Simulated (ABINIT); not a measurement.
A series of runs on TiO2 (Pnma).

```xyz
12
Lattice="5.9868 0.0000 0.0000 0.0000 3.7730 0.0000 0.0000 0.0000 9.0732" Properties=species:S:1:pos:R:3 pbc="T T T"
Ti    2.9208    0.9432    7.8405
Ti    3.0660    2.8297    1.2326
Ti    5.9142    0.9432    5.7692
Ti    0.0726    2.8297    3.3040
O     2.7678    2.8297    8.3320
O     4.4069    0.9432    6.8460
O     1.5799    2.8297    2.2272
O     3.2190    0.9432    0.7411
O     5.7612    2.8297    5.2777
O     1.4135    0.9432    6.7637
O     4.5733    2.8297    2.3094
O     0.2256    0.9432    3.7955
```

The cell and positions are those that the Materials Project relaxed with its own functionals (PBE, PBE+U or r2SCAN), kept fixed. This is not the form that TiO2 usually takes at ambient conditions.

G0W0 on LDA (2×4×1 mesh, Godby-Needs plasmon pole), bands and screening cutoff raised together. Program: ABINIT 10.8.3.

| run | 1000 / bands | G0W0 gap (eV) |
| --- | --- | --- |
| 418 bands, screening to 149.7 eV | 2.392 | 4.999 |
| 303 bands, screening to 116.7 eV | 3.3 | 5.024 |
| 220 bands, screening to 89.8 eV | 4.545 | 5.046 |
| 121 bands, screening to 50.9 eV | 8.264 | 5.275 |
| 94 bands, screening to 37.6 eV | 10.64 | 5.628 |

Q: Fit the values against 1000 / bands by a straight line and predict the withheld run, 159 bands, screening to 67.5 eV (1000 / bands = 6.289). How good is the prediction?

Least squares: the means are x = 5.828 and y = 5.194 eV; Σ(x − x̄)(y − ȳ) = 3.574 and Σ(x − x̄)² = 48.91, so the slope is 0.07308.

G0W0: 4.768 +0.0731 x eV, with an r.m.s. residual of 0.067 eV. It predicts 5.228 eV; the run gave 5.120 eV, a miss of −0.108 eV, 17 % of the range of the series. The form is too simple for this series: the cheapest rung is not yet where the law holds.

With all rows in place the slope between neighbours lies between +0.01767 and +0.1487, so the series is no line and its intercept is not to be trusted; the two rows nearest to it give 4.933 eV.

Limits: not at the basis limit; coarse k mesh.

Measured cost of this study's runs, whether or not they are used above (ABINIT, LDA, TiO2, 12 atoms, cutoff 38 Ha), on shared hosts:

| run | k-mesh | bands | screening cutoff | frequencies | hardware | wall time |
| --- | --- | --- | --- | --- | --- | --- |
| SCF | 4×4×2 | – | – | – | 8 MPI ranks of Arm Neoverse V2 | 3.1 min |
| states at fixed density | 2×4×1 | 458 | – | – | 6 MPI ranks of Arm Neoverse V2 | 7.1 min |
| screening | 2×4×1 | 94 | 1.4 Ha | plasmon pole | 8 MPI ranks of Arm Neoverse V2 | 42 s |
| G0W0 self-energy | 2×4×1 | 94 | 1.4 Ha | plasmon pole | 8 MPI ranks of Arm Neoverse V2 | 8.1 s |
| screening | 2×4×1 | 121 | 1.9 Ha | plasmon pole | 8 MPI ranks of Arm Neoverse V2 | 83 s |
| G0W0 self-energy | 2×4×1 | 121 | 1.9 Ha | plasmon pole | 8 MPI ranks of Arm Neoverse V2 | 12 s |
| screening | 2×4×1 | 159 | 2.5 Ha | plasmon pole | 8 MPI ranks of Arm Neoverse V2 | 2 min |
| G0W0 self-energy | 2×4×1 | 159 | 2.5 Ha | plasmon pole | 8 MPI ranks of Arm Neoverse V2 | 19 s |
| screening | 2×4×1 | 220 | 3.3 Ha | plasmon pole | 8 MPI ranks of Arm Neoverse V2 | 3 min |
| G0W0 self-energy | 2×4×1 | 220 | 3.3 Ha | plasmon pole | 8 MPI ranks of Arm Neoverse V2 | 35 s |
| screening | 2×4×1 | 303 | 4.3 Ha | plasmon pole | 8 MPI ranks of Arm Neoverse V2 | 4.9 min |
| G0W0 self-energy | 2×4×1 | 303 | 4.3 Ha | plasmon pole | 8 MPI ranks of Arm Neoverse V2 | 90 s |
| screening | 2×4×1 | 418 | 5.5 Ha | plasmon pole | 8 MPI ranks of Arm Neoverse V2 | 7.8 min |
| G0W0 self-energy | 2×4×1 | 418 | 5.5 Ha | plasmon pole | 8 MPI ranks of Arm Neoverse V2 | 3.9 min |

Each time is that of one step. Some steps read the files of earlier runs, which need not all be listed here.

[Paths, hosts, dates, memory and timing lines, banners, echoed tables and standing remarks are left out of the program output.]

[Logs are printed without paths, hosts, clocks, repeated set-up lines and the standing remarks that a program may print on its own settings, such as how far it seeks lower states.]

[Runs of the session that timed out or met a known fault of the program may be left out.]

[Hosts, paths, dates, database ids (printed as entryN), source tags and the programs' standing remarks are cut or masked in the printed files.]

[G0W0 gaps are taken among the corrected bands and points alone; a level outside them can change the order at an edge.]

[Where the unnamed code stands beside ABINIT at settings called matched, ABINIT's density can come from a denser mesh and the files from another edition; pairs whose starting gaps differed by over 0.03 eV were left out, so agreement reads better than it is.]
